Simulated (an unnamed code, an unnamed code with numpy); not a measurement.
# NaHF2: photoexcited carriers and the lattice, part 2 of 2

What does a dense electron–hole plasma do to the lattice of NaHF2? The cell was relaxed beforehand at this level; its volume lies 0.1 % over that of the starting entry.

unnamed code; DFT PBEsol, scalar-relativistic, plane waves, PAW.

So far. Step 3 (Self-consistent run, excited electrons 0 e/cell): At this level the gap is 6.90 eV on the k-mesh of the self-consistent run, which can miss the band edges. The relaxed cell has a = 3.479, c = 13.730 Å (conventional setting).

## Step 4: Phonons, excited electrons 0 e/cell

Small displacements give forces, and their differences give the force constants; the supercell sets the range that they can have.

The input, input.yaml:

```yaml
crystal:
  lattice:
    - [1.7393253715, 1.0041998051, 4.576678063]
    - [-1.7393253715, 1.0041998051, 4.576678063]
    - [0.0, -2.0084001092, 4.5766779535]
  atoms:
    - { symbol: Na, position: [1.0, 0.0, 0.0] }
    - { symbol: H, position: [0.5, 0.5, 0.5] }
    - { symbol: F, position: [0.416820858, 0.416820858, 0.416820858] }
    - { symbol: F, position: [0.583179142, 0.583179142, 0.583179142] }
kpoints:
  mp_grid: { grid: [12, 12, 12] }
hamiltonian:
  xc: pbesol
scf:
  occupations: { method: fermi_dirac, width: 0.026 }
  n_extra_bands: 10
output:
  eigenvalues: true
phonons:
  method: fd
  supercell: [1, 1, 1]
```

Started as:

```bash
$ dft run input.yaml --threads 4 --pin off --max-ram 8192MiB --backend cpu --events-out ev --progress --plain --runs-dir out
```

Numbers of over 12 decimals in the logs are rounded to 6 here.

What it wrote:

```text
[...]
Crystal: 4 atoms, lattice volume = 47.963 Å³
Basis set: ecut = 420 eV, 957 PW (Γ), exchange–correlation on 72×72×72 points (8 copies of the dense FFT grid, shifted against one another)
Bands: 22, of which v1, the nominal top of the filled ones, is band 12 counted from 1 (11 counted from 0)
Symmetry: 12 space group operations
k-points: 189 of 1728
[...]
SCF iter   1: F=—  HF=-3095.913619 eV  |F-HF|=—  |Δ(HF+E_count)|=         —  Δρ=9.47e-3  dr2=2.32e-2  ethr=1.77e-3  ⟨swp⟩=6.0  Hψ=19334  notcnv=0  defer=168
[...]
SCF iter   7: F=-3095.906969 eV  HF=-3095.906969 eV  |F-HF|=4.55e-13  |Δ(HF+E_count)|=  8.77e-10  Δρ=2.93e-7  dr2=3.61e-11  ethr=1.00e-12  ⟨swp⟩=8.8  Hψ=16282  notcnv=0
SCF 1 converged in 7 iterations: F = -3095.906969 eV  dr2 = 3.61e-11
[...]
Symmetry: 2 space group operations
k-points: 476 of 1728 (time reversal used)
[...]
SCF iter   1: F=—  HF=-3095.906985 eV  |F-HF|=—  |Δ(HF+E_count)|=         —  Δρ=4.59e-4  dr2=5.89e-5  ethr=1.30e-7  ⟨swp⟩=2.2  Hψ=42931  notcnv=0  defer=1339
eigensolver tolerance schedule calibrated: the retry pair's looser diagonalisation under-reported the residual by θ = 0.47 (0.11/decade); ethr = c·dr2/N_el runs at the constant in force after the calibration composes with the one it found (an armed cap, an earlier calibration), c = 8.6e-2
[...]
SCF iter   2: F=—  HF=-3095.906963 eV  |F-HF|=—  |Δ(HF+E_count)|=   2.13e-5  Δρ=1.98e-4  dr2=9.99e-6  ethr=1.30e-7  ⟨swp⟩=2.0  Hψ=10516  notcnv=0  defer=1339
[...]
SCF iter   8: F=-3095.906961 eV  HF=-3095.906961 eV  |F-HF|=4.55e-13  |Δ(HF+E_count)|=  2.73e-12  Δρ=2.55e-8  dr2=1.38e-13  ethr=1.00e-12  ⟨swp⟩=5.0  Hψ=30519  notcnv=0
SCF 2 converged in 8 iterations: F = -3095.906961 eV  dr2 = 1.38e-13
[...]
SCF iter   6: F=-3095.906949 eV  HF=-3095.906949 eV  |F-HF|=1.36e-12  |Δ(HF+E_count)|=  1.74e-10  Δρ=9.25e-8  dr2=1.49e-12  ethr=1.00e-12  ⟨swp⟩=4.3  Hψ=39407  notcnv=0
SCF 3 converged in 6 iterations: F = -3095.906949 eV  dr2 = 1.49e-12
[...]
SCF iter   7: F=-3095.906946 eV  HF=-3095.906946 eV  |F-HF|=1.82e-12  |Δ(HF+E_count)|=  1.86e-11  Δρ=1.60e-7  dr2=4.76e-12  ethr=1.00e-12  ⟨swp⟩=4.0  Hψ=39392  notcnv=0
SCF 4 converged in 7 iterations: F = -3095.906946 eV  dr2 = 4.76e-12
[...]
SCF iter   4: F=-3095.906947 eV  HF=-3095.906947 eV  |F-HF|=2.73e-12  |Δ(HF+E_count)|=  5.14e-11  Δρ=1.66e-7  dr2=5.11e-12  ethr=1.00e-12  ⟨swp⟩=4.1  Hψ=36530  notcnv=0
SCF 5 converged in 4 iterations: F = -3095.906947 eV  dr2 = 5.11e-12
SCF converged after 7 iterations
Free energy (F): -3095.906969 eV
[...]
Internal energy: -3095.906969 eV  (E = F + TS)
E sigma→0 (E₀):  -3095.906969 eV
Fermi energy:    1.724136 eV
[...]
--- Forces (eV/Å), atoms counted from 1 ---
  atom   1  Na     0.00000000     0.00000000    -0.00000000
  atom   2  H      0.00000000     0.00000000     0.00000000
  atom   3  F     -0.00000000    -0.00000000     0.00023070
  atom   4  F      0.00000000     0.00000000    -0.00023070
  max |Σ_I F_I| component: 2.33e-30 eV/Å
--- Band table (eV; the first three rows and the last of 189) ---
  k-point 0: bands = [... 8 lower, -2.2740, -2.0132, -2.0132, -1.9373, 5.1272, 11.4429, 12.6865, 15.6686, ... 6 higher]
  k-point 1: bands = [... 8 lower, -2.2847, -2.0688, -2.0193, -1.9121, 5.3162, 11.4952, 12.7656, 15.5852, ... 6 higher]
  k-point 2: bands = [... 8 lower, -2.3143, -2.1519, -2.0361, -1.9115, 5.8433, 11.6250, 12.9962, 14.8324, ... 6 higher]
  k-point 188: bands = [... 8 lower, -2.4917, -2.4917, -1.7750, -1.7750, 6.8940, 8.0258, 14.4470, 17.3930, ... 6 higher]
--- Phonons: 4 displaced members + reference (amplitude 0.0025 Å, Σ member SCF iterations 25) ---
  symmetry images taken by strict's conditions (phonons.symmetry_images: auto; settled by no image being taken that strict refuses)
  ASR residual: 9.373e-4 → 0.000e0 eV/Å²; symmetrization residual: 4.493e-4 eV/Å²
  largest component of a force at the reference: 2.3e-4 eV/Å
  ASR residual per site (eV/Å²): 1.28e-4 9.37e-4 3.51e-4 3.51e-4
  Γ frequencies (cm⁻¹): 0.00 0.00 0.00 151.24 151.24 202.69 219.15 219.15 652.15 1172.84 1172.84 1632.73
  density of states and harmonic sums: on the 21×21×21 q-mesh, interpolated from the force constants of a 1×1×1 supercell (no non-analytic term)
  largest difference from the sums on the solved wave vectors: F 5.28e-1 eV, S 7.87e-4 and C_V 2.58e-4 eV/K
  zero-point energy: 0.360586 eV/cell   skipped modes (ω ≤ 0): 3   left out of the sums: 2.70e-5 of the cell's modes: C_V's classical limit lies that fraction below 3 k_B per atom; for a crystal, a wire or a layer, F and S can be off by more, and a phonons.interpolated_qmesh denser along its periods is the remedy for the sampling
```

It took 26 s on 4 threads of Arm Neoverse V2, shared host; peak memory 0.82 GiB; 99 s of CPU time.

Numbers from this step:

- point group: -3m

## Step 5: Self-consistent run, excited carriers

input.yaml: that of step 4 with these lines changed.

```diff
@@ -15,8 +15,8 @@
 scf:
-  occupations: { method: fermi_dirac, width: 0.026 }
+  occupations: { method: fermi_dirac, width: 0.026, conduction_electrons: 0.08 }
   n_extra_bands: 10
 output:
+  forces: true
+  stress: true
   eigenvalues: true
-phonons:
-  method: fd
-  supercell: [1, 1, 1]
+  populations: true
```

What it wrote:

```text
[...]
Crystal: 4 atoms, lattice volume = 47.963 Å³
Basis set: ecut = 420 eV, 957 PW (Γ), FFT grids on a1−a3, a2−a3, a3, exchange–correlation on 48×48×72 points (8 copies of the dense FFT grid, shifted against one another)
Bands: 23, of which v1, the nominal top of the filled ones, is band 12 counted from 1 (11 counted from 0)
Symmetry: 12 space group operations
[...]
k-point 2: bands = [... 8 lower, -2.4795, -2.3176, -2.2047, -2.0777, 5.7008, 11.5069, 12.8554, 14.7052, ... 7 higher]
  k-point 188: bands = [... 8 lower, -2.6552, -2.6552, -1.9470, -1.9470, 6.7219, 7.9238, 14.3373, 17.3033, ... 7 higher]
--- Löwdin populations: 4 sites ---
  site symbol       q [e]
     0     Na      8.2502
     1      H      0.5645
     2      F      7.5519
     3      F      7.5519
  spilling = 0.003394 (of n_electrons = 24.000000)
[key lines of the parts left out:]
SCF converged after 8 iterations
Free energy (F): -3095.316996 eV
Fermi energy:    1.873328 (holes -1.969671, electrons 5.716326) eV
P = ⅓ Tr σ = 1.0118 GPa (10.118 kbar)
```

Run time: 2.4 s. Hardware: 4 threads; peak memory 0.42 GiB; 9 s of CPU time.

## Step 6: Phonons, excited electrons 0.08 e/cell

input.yaml: that of step 5 with these lines changed.

```diff
@@ -18,5 +18,5 @@
 output:
-  forces: true
-  stress: true
   eigenvalues: true
-  populations: true
+phonons:
+  method: fd
+  supercell: [1, 1, 1]
```

What it wrote:

```text
[...]
Crystal: 4 atoms, lattice volume = 47.963 Å³
Basis set: ecut = 420 eV, 957 PW (Γ), exchange–correlation on 72×72×72 points (8 copies of the dense FFT grid, shifted against one another)
Bands: 23, of which v1, the nominal top of the filled ones, is band 12 counted from 1 (11 counted from 0)
Symmetry: 12 space group operations
k-points: 189 of 1728
[...]
k-point 2: bands = [... 8 lower, -2.4797, -2.3178, -2.2050, -2.0779, 5.7007, 11.5068, 12.8553, 14.7051, ... 7 higher]
  k-point 188: bands = [... 8 lower, -2.6554, -2.6554, -1.9472, -1.9472, 6.7217, 7.9237, 14.3372, 17.3033, ... 7 higher]
[...]
ASR residual: 6.108e-4 → 0.000e0 eV/Å²; symmetrization residual: 2.058e-4 eV/Å²
  largest component of a force at the reference: 3.7e-2 eV/Å
  ASR residual per site (eV/Å²): 6.11e-4 1.54e-4 3.35e-4 3.35e-4
[...]
[key lines of the parts left out:]
SCF converged after 10 iterations
Free energy (F): -3095.316996 eV
Fermi energy:    1.873166 (holes -1.969883, electrons 5.716214) eV
```

The job ended after 28 s (4 threads; peak memory 0.83 GiB; 1.8 min of CPU time).

## Step 7: Self-consistent run, excited carriers

input.yaml, the sections that differ from step 6:

```yaml
scf:
  occupations: { method: fermi_dirac, width: 0.026, conduction_electrons: 0.24 }
  n_extra_bands: 10
output:
  forces: true
  stress: true
  eigenvalues: true
  populations: true
# crystal, kpoints, hamiltonian: as in step 6
# phonons: removed
```

What it wrote:

```text
[...]
Crystal: 4 atoms, lattice volume = 47.963 Å³
Basis set: ecut = 420 eV, 957 PW (Γ), FFT grids on a1−a3, a2−a3, a3, exchange–correlation on 48×48×72 points (8 copies of the dense FFT grid, shifted against one another)
Bands: 23, of which v1, the nominal top of the filled ones, is band 12 counted from 1 (11 counted from 0)
Symmetry: 12 space group operations
[...]
k-point 2: bands = [... 8 lower, -2.8001, -2.6411, -2.5327, -2.4047, 5.4680, 11.3074, 12.6280, 14.4927, ... 7 higher]
  k-point 188: bands = [... 8 lower, -2.9727, -2.9727, -2.2813, -2.2813, 6.4579, 7.7371, 14.1341, 17.1452, ... 7 higher]
--- Löwdin populations: 4 sites ---
  site symbol       q [e]
     0     Na      8.3477
     1      H      0.5750
     2      F      7.4974
     3      F      7.4974
  spilling = 0.003436 (of n_electrons = 24.000000)
[key lines of the parts left out:]
SCF converged after 9 iterations
Free energy (F): -3094.011525 eV
Fermi energy:    1.927718 (holes -2.347776, electrons 6.203211) eV
P = ⅓ Tr σ = 3.1893 GPa (31.893 kbar)
```

Elapsed: 2.5 s, on 4 threads; peak memory 0.42 GiB; 9.4 s of CPU time.

Forces of up to 0.12 eV/Å remain, so this geometry is not at rest at this level.

## Step 8: Phonons, excited electrons 0.24 e/cell

input.yaml: that of step 7 with these lines changed.

```diff
@@ -18,5 +18,5 @@
 output:
-  forces: true
-  stress: true
   eigenvalues: true
-  populations: true
+phonons:
+  method: fd
+  supercell: [1, 1, 1]
```

What it wrote:

```text
[...]
Crystal: 4 atoms, lattice volume = 47.963 Å³
Basis set: ecut = 420 eV, 957 PW (Γ), exchange–correlation on 72×72×72 points (8 copies of the dense FFT grid, shifted against one another)
Bands: 23, of which v1, the nominal top of the filled ones, is band 12 counted from 1 (11 counted from 0)
Symmetry: 12 space group operations
k-points: 189 of 1728
[...]
k-point 2: bands = [... 8 lower, -2.8001, -2.6411, -2.5327, -2.4047, 5.4680, 11.3075, 12.6280, 14.4927, ... 7 higher]
  k-point 188: bands = [... 8 lower, -2.9727, -2.9727, -2.2813, -2.2813, 6.4578, 7.7372, 14.1342, 17.1451, ... 7 higher]
[...]
ASR residual: 6.746e-4 → 0.000e0 eV/Å²; symmetrization residual: 1.982e-4 eV/Å²
  largest component of a force at the reference: 1.2e-1 eV/Å
  ASR residual per site (eV/Å²): 5.71e-5 6.75e-4 5.15e-4 5.15e-4
[...]
[key lines of the parts left out:]
SCF converged after 11 iterations
Free energy (F): -3094.011525 eV
Fermi energy:    1.927702 (holes -2.347779, electrons 6.203183) eV
```

Wall time 29 s (4 threads); peak memory 0.82 GiB; 1.8 min of CPU time.

## Step 9: Self-consistent run, excited carriers

input.yaml, the sections that differ from step 8:

```yaml
scf:
  occupations: { method: fermi_dirac, width: 0.026, conduction_electrons: 0.6 }
  n_extra_bands: 10
output:
  forces: true
  stress: true
  eigenvalues: true
  populations: true
# crystal, kpoints, hamiltonian: as in step 8
# phonons: removed
```

What it wrote:

```text
[...]
Crystal: 4 atoms, lattice volume = 47.963 Å³
Basis set: ecut = 420 eV, 957 PW (Γ), FFT grids on a1−a3, a2−a3, a3, exchange–correlation on 48×48×72 points (8 copies of the dense FFT grid, shifted against one another)
Bands: 23, of which v1, the nominal top of the filled ones, is band 12 counted from 1 (11 counted from 0)
Symmetry: 12 space group operations
[...]
k-point 2: bands = [... 8 lower, -3.5148, -3.3667, -3.2645, -3.1454, 5.1253, 10.9927, 12.2808, 14.1652, ... 7 higher]
  k-point 188: bands = [... 8 lower, -3.6815, -3.6815, -3.0260, -3.0260, 6.1371, 7.3775, 13.7163, 16.8612, ... 7 higher]
--- Löwdin populations: 4 sites ---
  site symbol       q [e]
     0     Na      8.5259
     1      H      0.6227
     2      F      7.3680
     3      F      7.3680
  spilling = 0.004808 (of n_electrons = 24.000000)
[key lines of the parts left out:]
SCF converged after 10 iterations
Free energy (F): -3090.684340 eV
Fermi energy:    1.805113 (holes -3.136211, electrons 6.746437) eV
P = ⅓ Tr σ = 8.4079 GPa (84.079 kbar)
```

Run time: 2.6 s. Hardware: 4 threads; peak memory 0.42 GiB.

## Step 10: Phonons, excited electrons 0.6 e/cell

input.yaml: that of step 9 with these lines changed.

```diff
@@ -18,5 +18,5 @@
 output:
-  forces: true
-  stress: true
   eigenvalues: true
-  populations: true
+phonons:
+  method: fd
+  supercell: [1, 1, 1]
```

What it wrote:

```text
[...]
Crystal: 4 atoms, lattice volume = 47.963 Å³
Basis set: ecut = 420 eV, 957 PW (Γ), exchange–correlation on 72×72×72 points (8 copies of the dense FFT grid, shifted against one another)
Bands: 23, of which v1, the nominal top of the filled ones, is band 12 counted from 1 (11 counted from 0)
Symmetry: 12 space group operations
k-points: 189 of 1728
[...]
k-point 2: bands = [... 8 lower, -3.5148, -3.3668, -3.2645, -3.1454, 5.1253, 10.9927, 12.2808, 14.1652, ... 7 higher]
  k-point 188: bands = [... 8 lower, -3.6815, -3.6815, -3.0260, -3.0260, 6.1371, 7.3774, 13.7164, 16.8612, ... 7 higher]
[...]
ASR residual: 2.291e-4 → 0.000e0 eV/Å²; symmetrization residual: 3.424e-4 eV/Å²
  largest component of a force at the reference: 4.0e-1 eV/Å
  ASR residual per site (eV/Å²): 1.68e-4 1.82e-4 2.29e-4 2.29e-4
[...]
[key lines of the parts left out:]
SCF converged after 12 iterations
Free energy (F): -3090.684340 eV
Fermi energy:    1.805109 (holes -3.136219, electrons 6.746437) eV
```

It took 30 s on 4 threads; peak memory 0.82 GiB; 1.9 min of CPU time.

## Step 11: The series

This step: DFT PBEsol, scalar-relativistic, plane waves, PAW (unnamed code with numpy post-processing).

At the cell of the ground state; adiabatic phonons, no LO-TO term. Series, by row:

```tsv
x electrons a cell held in the conduction bands (e/cell)	carriers (cm^-3)	pressure change (GPa)	gap between the band sets (eV)	Fermi level - valence top (eV)	largest force component (eV/Å)	highest Γ mode (cm⁻¹)	lowest optical Γ mode (cm⁻¹)	lowest mode off Γ (cm⁻¹)
0	0	-0.001	6.902	-	2.00e-4	1633	151.2	-
0.08	1.67e21	1.007	6.936	-	0.0367	1237	145.6	-
0.24	5.00e21	3.185	7.046	-	0.1243	956.6	141.9	-
0.6	1.25e22	8.403	7.471	-	0.3981	940.3	135.1	-
```

Table of frequency by x electrons a cell held in the conduction bands:

```tsv
x electrons a cell held in the conduction bands (e/cell)	highest Γ mode (cm⁻¹)	lowest optical Γ mode (cm⁻¹)
0.000	1633	151
0.080	1237	146
0.240	957	142
0.600	940	135
```

## Step 12: Results

| Item | Value |
| --- | --- |
| x electrons a cell held in the conduction bands (e/cell), first and last | 0 and 0.6 |
| carriers (cm^-3), first and last | 0 and 1.25e22 |
| pressure change (GPa), first and last | -0.001 and 8.403 |
| gap between the band sets (eV), first and last | 6.902 and 7.471 |
| largest force component (eV/Å), first and last | 2.00e-4 and 0.3981 |
| highest Γ mode (cm⁻¹), first and last | 1633 and 940.3 |
| lowest optical Γ mode (cm⁻¹), first and last | 151.2 and 135.1 |

In words: With 0.6 excited electrons a cell the highest zone-centre frequency falls by 42.4 %. The highest zone-centre frequency goes from 1633 to 940 cm⁻¹ at the last point. At the last point the carriers raise the mean pressure on the clamped cell by 8.4 GPa. Frequencies are ranked by size, not followed by pattern, so where modes cross a single mode can soften far more than these figures show. In the members of the series only the zone centre was solved for the phonons. The ions stay at their ground-state places. The gap column is the Kohn–Sham value and leaves out the change in screened exchange among the carriers. Electrons and holes keep separate Fermi levels, as after a light pulse and before recombination.

[Launcher and loader lines and one remark on files are left out of these logs.]

[Logs are printed without paths, hosts, clocks, repeated set-up lines and the standing remarks that a program may print on its own settings, such as how far it seeks lower states.]

[Hosts, paths, dates, database ids (printed as entryN), source tags and the programs' standing remarks are cut or masked in the printed files.]
